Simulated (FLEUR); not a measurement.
## MnPt: magnetism against the volume

Wanted: the trend of the moments of MnPt with the volume.

Calculated with FLEUR MaX-R8.1; PBE; all-electron FLAPW, Dirac cores, scalar-relativistic bands.

Most raw output is cut from this account.

### Step 1. Starting point

Symmetry: P4/mmm, No. 123, tetragonal system. Conventional cell: a = 2.830 Å, b = 2.830 Å, c = 3.660 Å, α = 90.00°, β = 90.00°, γ = 90.00°. Nearest to Mn lie 8 Pt at 2.71 Å and 4 Mn at 2.83 Å. Nearest to Pt lie 8 Mn at 2.71 Å and 4 Pt at 2.83 Å. Farther neighbours are not listed.

As a file:

```
Mn Pt
1.0
     2.83000    0.00000    0.00000
     0.00000    2.83000    0.00000
     0.00000    0.00000    3.66000
Mn Pt
1 1
Direct
  0.00000 0.00000 0.00000
  0.50000 0.50000 0.50000
```

### Step 2. Factor 1, start ferro +

The scan starts at the cell as given.

All lengths change alike; the factor is that of the volume. Atoms keep their fractional places. Spheres, Kmax and the mesh are the same at all points, the spheres being those of the tightest cell. inpgen writes inp.xml from crystal.txt; cutoffs, mixing, functional, smearing and local orbitals are then set in the file. The k list default-1 (kpts.xml, not shown) is a Γ-centred 10×10×10 mesh; where the ranks do not divide the number of points, some are split in two of half the weight.

File inp.xml:

```
<?xml version="1.0" encoding="UTF-8" standalone="no"?>
<fleurInput fleurInputVersion="0.39">
   <comment>
      MnPt
   </comment>
   <calculationSetup>
      <cutoffs Kmax="3.6" Gmax="10.8" GmaxXC="10.8" numbands="0"/>
      <scfLoop itmax="110" minDistance="0.00002" maxIterBroyd="15" imix="Anderson" alpha="0.05" precondParam="0.0" spinf="2.0" sdNocoIR="T"/>
      <coreElectrons ctail="T" frcor="F" kcrel="0" coretail_lmax="0"/>
      <xcFunctional name="pbe" relativisticCorrections="F"/>
      <magnetism jspins="2"/>
      <soc l_soc="F" theta="0.0" phi="0.0" spav="F"/>
      <expertModes spex="0" secvar="F"/>
      <geometryOptimization l_f="F" forcealpha="1.0" forcemix="BFGS" epsdisp="0.00001" epsforce="0.00001"/>
      <ldaU l_linMix="F" mixParam="0.05" spinf="1.0"/>
   </calculationSetup>
   <cell>
      <bzIntegration valenceElectrons="31.0" mode="hist" fermiSmearingEnergy="0.00183747">
         <kPointListSelection listName="default-1"/>
         <xi:include xmlns:xi="http://www.w3.org/2001/XInclude" href="kpts.xml"> </xi:include>
      </bzIntegration>
      <xi:include xmlns:xi="http://www.w3.org/2001/XInclude" href="sym.xml"> </xi:include>
      <bulkLattice scale="1.0">
         <bravaisMatrix>
            <row-1>    5.3479249326179996     0.0000000000000000     0.0000000000000000</row-1>
            <row-2>    0.0000000000000000     5.3479249326179996     0.0000000000000000</row-2>
            <row-3>    0.0000000000000000     0.0000000000000000     6.9163976160359999</row-3>
         </bravaisMatrix>
      </bulkLattice>
   </cell>
   <atomSpecies>
      <species name="Manganese 3.500" element="Mn" atomicNumber="25">
         <mtSphere radius="2.39" gridPoints="791" logIncrement="0.015"/>
         <atomicCutoffs lmax="8" lnonsphr="6"/>
         <electronConfig flipSpins="F">
            <coreConfig>(1s1/2) (2s1/2) (2p1/2) (2p3/2)</coreConfig>
            <valenceConfig>(3s1/2) (3p1/2) (3p3/2) (4s1/2) (3d3/2) (3d5/2)</valenceConfig>
            <stateOccupation state="(3d3/2)" spinUp="1.25" spinDown="0.75"/>
            <stateOccupation state="(3d5/2)" spinUp="3.0" spinDown="0.0"/>
         </electronConfig>
         <energyParameters s="4" p="4" d="3" f="4"/>
         <lo type="SCLO" l="0" n="3" eDeriv="0"/>
         <lo type="SCLO" l="1" n="3" eDeriv="0"/>
      </species>
      <species name="Platinum (Pt)" element="Pt" atomicNumber="78">
         <mtSphere radius="2.39" gridPoints="791" logIncrement="0.017"/>
         <atomicCutoffs lmax="8" lnonsphr="6"/>
         <electronConfig flipSpins="F">
            <coreConfig>(1s1/2) (2s1/2) (2p1/2) (2p3/2) (3s1/2) (3p1/2) (3p3/2) (4s1/2) (3d3/2) (3d5/2) (4p1/2) (4p3/2) (5s1/2) (4d3/2) (4d5/2) (4f5/2) (4f7/2)</coreConfig>
            <valenceConfig>(5p1/2) (5p3/2) (6s1/2) (5d3/2) (5d5/2)</valenceConfig>
            <stateOccupation state="(6s1/2)" spinUp="0.500000" spinDown="0.500000"/>
            <stateOccupation state="(5d3/2)" spinUp="1.800000" spinDown="1.800000"/>
            <stateOccupation state="(5d5/2)" spinUp="2.700000" spinDown="2.700000"/>
         </electronConfig>
         <energyParameters s="6" p="6" d="5" f="5"/>
         <lo type="SCLO" l="1" n="5" eDeriv="0"/>
      </species>
   </atomSpecies>
   <atomGroups>
      <atomGroup species="Manganese 3.500">
         <relPos label="                   1">.0000000000 .0000000000 .0000000000</relPos>
         <force calculate="T" relaxXYZ="TTT"/>
      </atomGroup>
      <atomGroup species="Platinum (Pt)">
         <relPos label="                   2">1.000/2.000 1.000/2.000 1.000/2.000</relPos>
         <force calculate="T" relaxXYZ="TTT"/>
      </atomGroup>
   </atomGroups>
   <output dos="F" band="F" slice="F">
      <bandDOS minEnergy="-.5*Htr" maxEnergy="0.5*Htr" sigma="0.015" storeEVData="T"/>
      <plotting iplot="0" polar="F">
         <plot TwoD="T" vec1="  1.0  0.0  0.0" vec2="  0.0  1.0  0.0" vec3="  0.0  0.0  1.0" zero="  0.0  0.0  0.0" file="plot"/>
      </plotting>
      <moessbauerParams electricFieldGradient="F" isomerShift="F" coreHyperfine="F" valenceHyperfine="F"/>
   </output>
</fleurInput>
```

File crystal.txt:

```
MnPt
&input film=F cartesian=F /
2.83000000000  0.00000000000  0.00000000000
0.00000000000  2.83000000000  0.00000000000
0.00000000000  0.00000000000  3.66000000000
1.8897261246
1.0 1.0 1.0

2
25 0.00000000000  0.00000000000  0.00000000000 : 3.500
78 0.50000000000  0.50000000000  0.50000000000

&kpt div1=10 div2=10 div3=10 gamma=T /
```

Command:

```
OMP_NUM_THREADS=1 inpgen -f crystal.txt > inpgen.log  # inp.xml is then edited as shown
OMP_NUM_THREADS=1 mpirun -n 8 fleur_MPI > fleur.log
```

The job ended after 16 s (8 MPI ranks of Arm Neoverse V1, shared host; peak memory 0.36 GiB; 2.1 min of CPU time).

This step gave:

```yaml
free_energy: -533490.2995 eV
program_s_band_gap_on_this_mesh_in_a_metal_only_a_level_spacing: 0.009029 eV
magnetization: 4.231 μB
final_state: ferromagnetic
largest_moment: 3.791 μB
```

After 24 cycles the largest moment stands at 3.79 μB.

### Step 3. Factor 1, start antiferro q=(1/2,1/2,0) +-

The k list default-1 (kpts.xml, not shown) is a Γ-centred 5×10×10 mesh.

inp.xml: that of step 2 with these lines changed.

```diff
@@ -17,3 +17,3 @@
    <cell>
-      <bzIntegration valenceElectrons="31.0" mode="hist" fermiSmearingEnergy="0.00183747">
+      <bzIntegration valenceElectrons="62.0" mode="hist" fermiSmearingEnergy="0.00183747">
          <kPointListSelection listName="default-1"/>
@@ -24,4 +24,4 @@
          <bravaisMatrix>
-            <row-1>    5.3479249326179996     0.0000000000000000     0.0000000000000000</row-1>
-            <row-2>    0.0000000000000000     5.3479249326179996     0.0000000000000000</row-2>
+            <row-1>   10.6958498652359992     0.0000000000000000     0.0000000000000000</row-1>
+            <row-2>    5.3479249326179996     5.3479249326179996     0.0000000000000000</row-2>
             <row-3>    0.0000000000000000     0.0000000000000000     6.9163976160359999</row-3>
@@ -39,2 +39,15 @@
             <stateOccupation state="(3d5/2)" spinUp="3.0" spinDown="0.0"/>
+         </electronConfig>
+         <energyParameters s="4" p="4" d="3" f="4"/>
+         <lo type="SCLO" l="0" n="3" eDeriv="0"/>
+         <lo type="SCLO" l="1" n="3" eDeriv="0"/>
+      </species>
+      <species name="Manganese -3.500" element="Mn" atomicNumber="25">
+         <mtSphere radius="2.39" gridPoints="791" logIncrement="0.015"/>
+         <atomicCutoffs lmax="8" lnonsphr="6"/>
+         <electronConfig flipSpins="F">
+            <coreConfig>(1s1/2) (2s1/2) (2p1/2) (2p3/2)</coreConfig>
+            <valenceConfig>(3s1/2) (3p1/2) (3p3/2) (4s1/2) (3d3/2) (3d5/2)</valenceConfig>
+            <stateOccupation state="(3d3/2)" spinUp="0.75" spinDown="1.25"/>
+            <stateOccupation state="(3d5/2)" spinUp="0.0" spinDown="3.0"/>
          </electronConfig>
@@ -63,4 +76,9 @@
       </atomGroup>
+      <atomGroup species="Manganese -3.500">
+         <relPos label="                   2">1.000/2.000 .0000000000 .0000000000</relPos>
+         <force calculate="T" relaxXYZ="TTT"/>
+      </atomGroup>
       <atomGroup species="Platinum (Pt)">
-         <relPos label="                   2">1.000/2.000 1.000/2.000 1.000/2.000</relPos>
+         <relPos label="                   3">.0000000000 1.000/2.000 1.000/2.000</relPos>
+         <relPos label="                   4">1.000/2.000 1.000/2.000 1.000/2.000</relPos>
          <force calculate="T" relaxXYZ="TTT"/>
```

File crystal.txt:

```
MnPt
&input film=F cartesian=F /
5.66000000000  0.00000000000  0.00000000000
2.83000000000  2.83000000000  0.00000000000
0.00000000000  0.00000000000  3.66000000000
1.8897261246
1.0 1.0 1.0

4
25 0.00000000000  0.00000000000  0.00000000000 : 3.500
25 0.50000000000  0.00000000000  0.00000000000 : -3.500
78 0.00000000000  0.50000000000  0.50000000000
78 0.50000000000  0.50000000000  0.50000000000

&kpt div1=5 div2=10 div3=10 gamma=T /
```

The job ended after 49 s (8 MPI ranks; peak memory 0.51 GiB; 6.5 min of CPU time).

Spin moment in the muffin-tin sphere by atom:

```csv
atom,spin moment in the muffin-tin sphere (μB)
Mn1,3.74
Mn2,-3.74
Pt3,0.00
Pt4,0.00
```

Numbers from this step:

- free energy: -1066981.2721 eV
- magnetization: 0 μB
- final state: antiferromagnetic

After 24 cycles the largest moment stands at 3.74 μB.

### Step 4. Factor 1, start no spin polarisation

The k list default-1 (kpts.xml, not shown) is a Γ-centred 10×10×10 mesh.

inp.xml: that of step 3 with these lines changed.

```diff
@@ -10,3 +10,3 @@
       <xcFunctional name="pbe" relativisticCorrections="F"/>
-      <magnetism jspins="2"/>
+      <magnetism jspins="1"/>
       <soc l_soc="F" theta="0.0" phi="0.0" spav="F"/>
@@ -17,3 +17,3 @@
    <cell>
-      <bzIntegration valenceElectrons="62.0" mode="hist" fermiSmearingEnergy="0.00183747">
+      <bzIntegration valenceElectrons="31.0" mode="hist" fermiSmearingEnergy="0.00183747">
          <kPointListSelection listName="default-1"/>
@@ -24,4 +24,4 @@
          <bravaisMatrix>
-            <row-1>   10.6958498652359992     0.0000000000000000     0.0000000000000000</row-1>
-            <row-2>    5.3479249326179996     5.3479249326179996     0.0000000000000000</row-2>
+            <row-1>    5.3479249326179996     0.0000000000000000     0.0000000000000000</row-1>
+            <row-2>    0.0000000000000000     5.3479249326179996     0.0000000000000000</row-2>
             <row-3>    0.0000000000000000     0.0000000000000000     6.9163976160359999</row-3>
@@ -31,3 +31,3 @@
    <atomSpecies>
-      <species name="Manganese 3.500" element="Mn" atomicNumber="25">
+      <species name="Manganese (Mn)" element="Mn" atomicNumber="25">
          <mtSphere radius="2.39" gridPoints="791" logIncrement="0.015"/>
@@ -37,17 +37,4 @@
             <valenceConfig>(3s1/2) (3p1/2) (3p3/2) (4s1/2) (3d3/2) (3d5/2)</valenceConfig>
-            <stateOccupation state="(3d3/2)" spinUp="1.25" spinDown="0.75"/>
-            <stateOccupation state="(3d5/2)" spinUp="3.0" spinDown="0.0"/>
-         </electronConfig>
-         <energyParameters s="4" p="4" d="3" f="4"/>
-         <lo type="SCLO" l="0" n="3" eDeriv="0"/>
-         <lo type="SCLO" l="1" n="3" eDeriv="0"/>
-      </species>
-      <species name="Manganese -3.500" element="Mn" atomicNumber="25">
-         <mtSphere radius="2.39" gridPoints="791" logIncrement="0.015"/>
-         <atomicCutoffs lmax="8" lnonsphr="6"/>
-         <electronConfig flipSpins="F">
-            <coreConfig>(1s1/2) (2s1/2) (2p1/2) (2p3/2)</coreConfig>
-            <valenceConfig>(3s1/2) (3p1/2) (3p3/2) (4s1/2) (3d3/2) (3d5/2)</valenceConfig>
-            <stateOccupation state="(3d3/2)" spinUp="0.75" spinDown="1.25"/>
-            <stateOccupation state="(3d5/2)" spinUp="0.0" spinDown="3.0"/>
+            <stateOccupation state="(3d3/2)" spinUp="1.000000" spinDown="1.000000"/>
+            <stateOccupation state="(3d5/2)" spinUp="1.500000" spinDown="1.500000"/>
          </electronConfig>
@@ -72,3 +59,3 @@
    <atomGroups>
-      <atomGroup species="Manganese 3.500">
+      <atomGroup species="Manganese (Mn)">
          <relPos label="                   1">.0000000000 .0000000000 .0000000000</relPos>
@@ -76,9 +63,4 @@
       </atomGroup>
-      <atomGroup species="Manganese -3.500">
-         <relPos label="                   2">1.000/2.000 .0000000000 .0000000000</relPos>
-         <force calculate="T" relaxXYZ="TTT"/>
-      </atomGroup>
       <atomGroup species="Platinum (Pt)">
-         <relPos label="                   3">.0000000000 1.000/2.000 1.000/2.000</relPos>
-         <relPos label="                   4">1.000/2.000 1.000/2.000 1.000/2.000</relPos>
+         <relPos label="                   2">1.000/2.000 1.000/2.000 1.000/2.000</relPos>
          <force calculate="T" relaxXYZ="TTT"/>
```

File crystal.txt:

```
MnPt
&input film=F cartesian=F /
2.83000000000  0.00000000000  0.00000000000
0.00000000000  2.83000000000  0.00000000000
0.00000000000  0.00000000000  3.66000000000
1.8897261246
1.0 1.0 1.0

2
25 0.00000000000  0.00000000000  0.00000000000
78 0.50000000000  0.50000000000  0.50000000000

&kpt div1=10 div2=10 div3=10 gamma=T /
```

Run time: 9.1 s. Hardware: 8 MPI ranks; peak memory 0.34 GiB.

Numbers from this step:

```
free energy                                                       : -533489.3693 eV
program's band gap on this mesh (in a metal only a level spacing) : 0.004402 eV
final state                                                       : non-magnetic (no spin polarisation)
```

### Step 5. Factor 1.12, start ferro +

The farthest finished point is shown in full.

inp.xml: that of step 4 with these lines changed.

```diff
@@ -10,3 +10,3 @@
       <xcFunctional name="pbe" relativisticCorrections="F"/>
-      <magnetism jspins="1"/>
+      <magnetism jspins="2"/>
       <soc l_soc="F" theta="0.0" phi="0.0" spav="F"/>
@@ -24,5 +24,5 @@
          <bravaisMatrix>
-            <row-1>    5.3479249326179996     0.0000000000000000     0.0000000000000000</row-1>
-            <row-2>    0.0000000000000000     5.3479249326179996     0.0000000000000000</row-2>
-            <row-3>    0.0000000000000000     0.0000000000000000     6.9163976160359999</row-3>
+            <row-1>    5.5538137338620981     0.0000000000000000     0.0000000000000000</row-1>
+            <row-2>    0.0000000000000000     5.5538137338620981     0.0000000000000000</row-2>
+            <row-3>    0.0000000000000000     0.0000000000000000     7.1826707655498145</row-3>
          </bravaisMatrix>
@@ -31,3 +31,3 @@
    <atomSpecies>
-      <species name="Manganese (Mn)" element="Mn" atomicNumber="25">
+      <species name="Manganese 3.500" element="Mn" atomicNumber="25">
          <mtSphere radius="2.39" gridPoints="791" logIncrement="0.015"/>
@@ -37,4 +37,4 @@
             <valenceConfig>(3s1/2) (3p1/2) (3p3/2) (4s1/2) (3d3/2) (3d5/2)</valenceConfig>
-            <stateOccupation state="(3d3/2)" spinUp="1.000000" spinDown="1.000000"/>
-            <stateOccupation state="(3d5/2)" spinUp="1.500000" spinDown="1.500000"/>
+            <stateOccupation state="(3d3/2)" spinUp="1.25" spinDown="0.75"/>
+            <stateOccupation state="(3d5/2)" spinUp="3.0" spinDown="0.0"/>
          </electronConfig>
@@ -59,3 +59,3 @@
    <atomGroups>
-      <atomGroup species="Manganese (Mn)">
+      <atomGroup species="Manganese 3.500">
          <relPos label="                   1">.0000000000 .0000000000 .0000000000</relPos>
```

File crystal.txt:

```
MnPt
&input film=F cartesian=F /
2.93895166160  0.00000000000  0.00000000000
0.00000000000  2.93895166160  0.00000000000
0.00000000000  0.00000000000  3.80090568260
1.8897261246
1.0 1.0 1.0

2
25 0.00000000000  0.00000000000  0.00000000000 : 3.500
78 0.50000000000  0.50000000000  0.50000000000

&kpt div1=10 div2=10 div3=10 gamma=T /
```

Elapsed: 16 s, on 8 MPI ranks; peak memory 0.37 GiB.

Spin moment in the muffin-tin sphere by atom:

```csv
atom,spin moment in the muffin-tin sphere (μB)
Mn1,3.98
Pt2,0.35
```

This step gave:

```yaml
free_energy: -533490.2068 eV
program_s_band_gap_on_this_mesh_in_a_metal_only_a_level_spacing: 6.81e-4 eV
magnetization: 4.399 μB
final_state: ferromagnetic
```

After 23 cycles the largest moment stands at 3.98 μB.

(Part 1 of 2 ends here.)

[Logs and program files are shortened in this print: banners, set-up blocks, solver, clock and traceback lines can be left out without a mark of their own.]

[Logs are printed without paths, hosts, clocks, repeated set-up lines and the standing remarks that a program may print on its own settings, such as how far it seeks lower states.]

[Hosts, paths, dates, database ids (printed as entryN), source tags and the programs' standing remarks are cut or masked in the printed files.]

[Where a cell is said to come from a database of computed structures, the database is the Materials Project.]
